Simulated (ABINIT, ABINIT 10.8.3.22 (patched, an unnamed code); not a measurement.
**A GW chain in ABINIT: Li2HN (R3m)**

Aim: the G0W0 gap of Li2HN (R3m) on PBEsol, step by step.

Main program and level: ABINIT 10.8.3.22 (patched build); PBEsol and many-body steps on it, plane waves.

## (1) Starting point

Symmetry: R3m, No. 160, trigonal system. Conventional cell: a = 3.603 Å, b = 3.603 Å, c = 9.097 Å, α = 90.00°, β = 90.00°, γ = 120.00°. Nearest to Li lie 1 H at 1.76 Å and 3 N at 2.09 Å. Nearest to Li lie 4 N at 2.07 to 2.29 Å and 3 H at 2.08 Å. Nearest to H lie 1 N at 1.03 Å and 4 Li at 1.76 to 2.08 Å. Nearest to N lie 1 H at 1.03 Å and 7 Li at 2.07 to 2.29 Å. Farther neighbours and most contacts between anions are not listed.

Structure file:

```cif
data_structure
_symmetry_space_group_name_H-M 'R3m:H'
_symmetry_Int_Tables_number 160
_cell_length_a 3.6031
_cell_length_b 3.6031
_cell_length_c 9.0970
_cell_angle_alpha 90.000
_cell_angle_beta 90.000
_cell_angle_gamma 120.000
_cell_volume 102.28
loop_
_atom_site_label
_atom_site_type_symbol
_atom_site_symmetry_multiplicity
_atom_site_Wyckoff_symbol
_atom_site_fract_x
_atom_site_fract_y
_atom_site_fract_z
_atom_site_occupancy
Li1 Li 3 a 0.66667 0.33333 0.05112 1
Li2 Li 3 a 0.00000 0.00000 0.25275 1
H1 H 3 a 0.66667 0.33333 0.24482 1
N1 N 3 a 0.00000 0.00000 0.02497 1
```

The cell and positions are those that the Materials Project relaxed with its own functionals (PBE, PBE+U or r2SCAN), kept fixed.

## (2) Ground state

This step: ABINIT 10.8.3.22 (patched build); DFT, PBEsol, plane waves, norm-conserving pseudopotentials.

The ground-state density comes first.

run.abi reads:

```
acell 3*1.0 Angstrom
rprim 
  1.801550854310 1.040125870694 3.032341226900
  -1.801550854310 1.040125870694 3.032341226900
  0.000000000000 -2.080251741389 3.032341226900
ntypat 3
znucl 3 1 7
natom 4
typat 1 1 2 3
xred 
  0.282210000000 0.282210000000 0.282210000000
  0.747246000000 0.747246000000 0.747246000000
  0.088517000000 0.088517000000 0.088517000000
  0.975026000000 0.975026000000 0.975026000000
pp_dirpath "pseudos"
pseudos "Li.upf, H.upf, N.upf"
ecut 36
ngkpt 8 8 8
nshiftk 1
shiftk 0 0 0
kptopt 1
chksymbreak 0
nband 12
occopt 1
tolvrs 1e-10
nstep 60
prtwf 0
optforces 0
optstress 0
indata_prefix "in"
outdata_prefix "out"
tmpdata_prefix "tmp"
```

Command:

```console
$ abinit run.abi > log
```

Numbers of over 12 decimals in the logs are rounded to 6 here.

What it wrote:

```text
.Version 10.8.3.22 of ABINIT. v10.8.2 released Aug 2026.

 Symmetries : space group R3 m (#160); Bravais hR (rhombohedral)
================================================================================
 Values of the parameters that define the memory need of the present run
     intxc =       0    ionmov =       0      iscf =       7    lmnmax =       4
     lnmax =       4     mgfft =      40  mpssoang =       2    mqgrid =    3001
     natom =       4  nloc_mem =       1    nspden =       1   nspinor =       1
    nsppol =       1      nsym =       6    n1xccc =    2501    ntypat =       3
    occopt =       1   xclevel =       2
-    mband =          12        mffmem =           1         mkmem =          65
       mpw =        2393          nfft =       64000          nkpt =          65
================================================================================
  Rough estimation (10% accuracy) of disk space for files :
================================================================================

--------------------------------------------------------------------------------
------------- Echo of variables that govern the present computation ------------
--------------------------------------------------------------------------------
 -outvars: echo values of preprocessed input variables --------
            acell      1.8897261259E+00  1.8897261259E+00  1.8897261259E+00 Bohr

      chksymbreak           0
             ecut      3.60000000E+01 Hartree
-          fftalg         112

              ixc     -116133
              kpt      0.00000000E+00  0.00000000E+00  0.00000000E+00
                       1.25000000E-01  0.00000000E+00  0.00000000E+00
                       2.50000000E-01  0.00000000E+00  0.00000000E+00
                       3.75000000E-01  0.00000000E+00  0.00000000E+00
                       5.00000000E-01  0.00000000E+00  0.00000000E+00
                       1.25000000E-01  1.25000000E-01  0.00000000E+00
                       2.50000000E-01  1.25000000E-01  0.00000000E+00
                       3.75000000E-01  1.25000000E-01  0.00000000E+00
                       5.00000000E-01  1.25000000E-01  0.00000000E+00
   [... 39 further rows ...]
                       5.00000000E-01  2.50000000E-01  2.50000000E-01
                      -3.75000000E-01  2.50000000E-01  2.50000000E-01
                       outvar_i_n : Printing only first  50 k-points.
         kptrlatt        8    0    0      0    8    0      0    0    8
          kptrlen      5.44710035E+01
P           mkmem          65
            natom           4
            nband          12
            ngfft          40      40      40
             nkpt          65
            nstep          60
             nsym           6
           ntypat           3
              occ      2.000000  2.000000  2.000000  2.000000  2.000000  2.000000
                       0.000000  0.000000  0.000000  0.000000  0.000000  0.000000
        optforces           0
        optstress           0
            prtwf           0
            rprim      1.8015508543E+00  1.0401258707E+00  3.0323412269E+00
[...]
spgroup         160

           tolvrs      1.00000000E-10

             xred      2.8221000000E-01  2.8221000000E-01  2.8221000000E-01
[...]
znucl        3.00000    1.00000    7.00000

================================================================================

 chkinp: Checking input parameters for consistency.

================================================================================
== DATASET  1 ==================================================================
-   mpi_nproc: 1, omp_nthreads: -1 (-1 if OMP is not activated)

--- !DatasetInfo
iteration_state: {dtset: 1, }
dimensions: {natom: 4, nkpt: 65, mband: 12, nsppol: 1, nspinor: 1, nspden: 1, mpw: 2393, }
cutoff_energies: {ecut:  36.0, pawecutdg:  -1.0, }
electrons: {nelect:   1.20000000E+01, charge:   0.00000000E+00, occopt:   1.00000000E+00, tsmear:   1.00000000E-02, }

 Real(R)+Recip(G) space primitive vectors, cartesian coordinates (Bohr,Bohr^-1):
 R(1)=  3.4044377  1.9655530  5.7302944  G(1)=  0.1468671  0.0847938  0.0581704
 R(2)= -3.4044377  1.9655530  5.7302944  G(2)= -0.1468671  0.0847938  0.0581704
 R(3)=  0.0000000 -3.9311061  5.7302944  G(3)=  0.0000000 -0.1695876  0.0581704
 Unit cell volume ucvol=  2.3006913E+02 bohr^3
 Angles (23,13,12)=  5.86694919E+01  5.86694919E+01  5.86694919E+01 degrees

 getcut: wavevector=  0.0000  0.0000  0.0000  ngfft=  40  40  40
         ecut(hartree)=     36.000   => boxcut(ratio)=   2.13203

--- Pseudopotential description ------------------------------------------------
- Li Generated using ONCVPSP code by D. R. Hamann
-  3.00000   3.00000  180301                  znucl, zion, pspdat
12 -116133 1 -1 1944                          pspcod,pspxc,lmax,lloc,mmax
     nproj     2     2
  pspatm : epsatm=    2.60875052
         --- l  ekb(1:nproj) -->
[...]
pspatm: atomic psp has been read  and splines computed

- H Generated using ONCVPSP code by D. R. Hamann
-  1.00000   1.00000  180301                  znucl, zion, pspdat
12 -116133 1 -1 1180                          pspcod,pspxc,lmax,lloc,mmax
     nproj     2     1
  pspatm : epsatm=    0.35585368
         --- l  ekb(1:nproj) -->
[...]
1   -0.494138
 pspatm: atomic psp has been read  and splines computed

- N Generated using ONCVPSP code by D. R. Hamann
-  7.00000   5.00000  180301                  znucl, zion, pspdat
12 -116133 1 -1 1058                          pspcod,pspxc,lmax,lloc,mmax
     nproj     2     2
  pspatm : epsatm=    5.26508482
         --- l  ekb(1:nproj) -->
[...]
pspatm: atomic psp has been read  and splines computed

   1.30061274E+02                                ecore*ucvol(ha*bohr**3)
--------------------------------------------------------------------------------

_setup2: Arith. and geom. avg. npw (full set) are    2373.357    2373.347

================================================================================

--- !BeginCycle
iteration_state: {dtset: 1, }
solver: {iscf: 7, nstep: 60, nline: 4, wfoptalg: 0, }
tolerances: {tolvrs: 1.00E-10, }

     iter   Etot(hartree)      deltaE(h)  residm     vres2
 ETOT  1  -25.102022312155    -2.510E+01 5.500E-02 8.992E+02
 ETOT  2  -25.078403084592     2.362E-02 2.980E-03 9.647E+02
 ETOT  3  -25.284138175187    -2.057E-01 4.647E-03 1.137E+01
 ETOT  4  -25.285714979865    -1.577E-03 9.943E-04 9.226E-01
 ETOT  5  -25.285761726558    -4.675E-05 6.713E-04 8.695E-02
 ETOT  6  -25.285776781121    -1.505E-05 6.714E-04 4.955E-03
 ETOT  7  -25.285777146384    -3.653E-07 1.797E-04 6.186E-05
 ETOT  8  -25.285777150023    -3.639E-09 3.333E-04 5.290E-06
 ETOT  9  -25.285777150800    -7.770E-10 6.643E-05 3.814E-07
 ETOT 10  -25.285777150877    -7.696E-11 1.210E-04 1.396E-08
 ETOT 11  -25.285777150880    -2.817E-12 2.156E-05 4.983E-11

 At SCF step   11       vres2   =  4.98E-11 < tolvrs=  1.00E-10 =>converged.

--- !ResultsGS
iteration_state: {dtset: 1, }
comment   : Summary of ground state results
lattice_vectors:
- [  3.4044377,   1.9655530,   5.7302944, ]
- [ -3.4044377,   1.9655530,   5.7302944, ]
- [  0.0000000,  -3.9311061,   5.7302944, ]
lattice_lengths: [   6.94909,    6.94909,    6.94909, ]
lattice_angles: [ 58.669,  58.669,  58.669, ] # degrees, (23, 13, 12)
lattice_volume:   2.3006913E+02
convergence: {deltae: -2.817E-12, res2:  4.983E-11, residm:  2.156E-05, diffor:  0.000E+00, }
etotal    :  -2.52857772E+01
entropy   :   0.00000000E+00
fermie    :   4.93996043E-02
cartesian_stress_tensor: null
pressure_GPa: null
xred      :
- [  2.8221E-01,   2.8221E-01,   2.8221E-01, Li]
- [  7.4725E-01,   7.4725E-01,   7.4725E-01, Li]
- [  8.8517E-02,   8.8517E-02,   8.8517E-02,  H]
- [  9.7503E-01,   9.7503E-01,   9.7503E-01,  N]
cartesian_forces: null
force_length_stats: {min: null, max: null, mean: null, }

 Integrated electronic density in atomic spheres:
 ------------------------------------------------
 Atom  Sphere_radius  Integrated_density
[...]
4        2.00000          5.19233334
================================================================================

 ----iterations are completed or convergence reached----

 Mean square residual over all n,k,spin=   62.608E-09; max=  21.556E-06
 reduced coordinates (array xred) for    4 atoms
       0.282210000000      0.282210000000      0.282210000000
       0.747246000000      0.747246000000      0.747246000000
       0.088517000000      0.088517000000      0.088517000000
       0.975026000000      0.975026000000      0.975026000000
 rms dE/dt=  0.0000E+00; max dE/dt=  0.0000E+00; dE/dt below (all hartree)
    1       0.000000000000      0.000000000000      0.000000000000
    2       0.000000000000      0.000000000000      0.000000000000
    3       0.000000000000      0.000000000000      0.000000000000
    4       0.000000000000      0.000000000000      0.000000000000

 cartesian coordinates (angstrom) at end:
    1      0.000000    -2.8e-13     2.567271
    2     -0.000000    -7.5e-13     6.797715
    3      0.000000    -9e-14     0.805241
    4     -0.000000    -9.7e-13     8.869835
 length scales=  1.889726125908  1.889726125908  1.889726125908 bohr
              =  1.000000000000  1.000000000000  1.000000000000 angstroms
 prteigrs : about to open file out_EIG
 Fermi (or HOMO) energy (hartree) =   0.04940   Average Vxc (hartree)=  -0.33465
 Eigenvalues (hartree) for nkpt=  65  k points:
 kpt#   1, nband= 12, wtk=  0.00195, kpt=  0.0000  0.0000  0.0000 (reduced coord)
  -1.57185   -1.55320   -0.46942   -0.07302    0.04940    0.04940    0.13791    0.29872
   0.35912    0.35912    0.52063    0.58293
 prteigrs : prtvol=0 or 1, do not print more k-points.

--- !EnergyTerms
iteration_state     : {dtset: 1, }
comment             : Components of total free energy in Hartree
kinetic             :  1.80415172424608E+01
hartree             :  6.12271221191463E+00
xc                  : -6.69942451106868E+00
Ewald energy        : -1.37921341827783E+01
psp_core            :  5.65313891782687E-01
local_psp           : -1.93961025972039E+01
non_local_psp       : -1.01276592059870E+01
total_energy        : -2.52857771508797E+01
total_energy_eV     : -6.88061048582389E+02
band_energy         : -7.38486089977383E+00

== END DATASET(S) ==============================================================
================================================================================

 -outvars: echo values of variables after computation  --------
           etotal     -2.5285777151E+01
            nband          12
             nkpt          65
          spgroup         160
 [... the other variables as echoed above ...]

 Calculation completed.
```

The job ended after 59 s (1 MPI rank of Arm Neoverse V1, shared host; peak memory 0.1 GiB).

This step gave:

* total energy: -688.0610 eV
* gap: 2.408 eV
* k of the valence top: 0, 0, 0
* k of the conduction bottom: 0, 0, 0
* least direct gap: 2.408 eV

The gap is direct, at Γ.

(Continued in part 2 of 3.)

[Paths, hosts, dates, memory and timing lines, banners, echoed tables and standing remarks are left out of the program output.]

[Logs are printed without paths, hosts, clocks, repeated set-up lines and the standing remarks that a program may print on its own settings, such as how far it seeks lower states.]

[Runs of the session that timed out or met a known fault of the program may be left out.]

[Hosts, paths, dates, database ids (printed as entryN), source tags and the programs' standing remarks are cut or masked in the printed files.]

[G0W0 gaps are taken among the corrected bands and points alone; a level outside them can change the order at an edge.]

[Where the unnamed code stands beside ABINIT at settings called matched, ABINIT's density can come from a denser mesh and the files from another edition; pairs whose starting gaps differed by over 0.03 eV were left out, so agreement reads better than it is.]
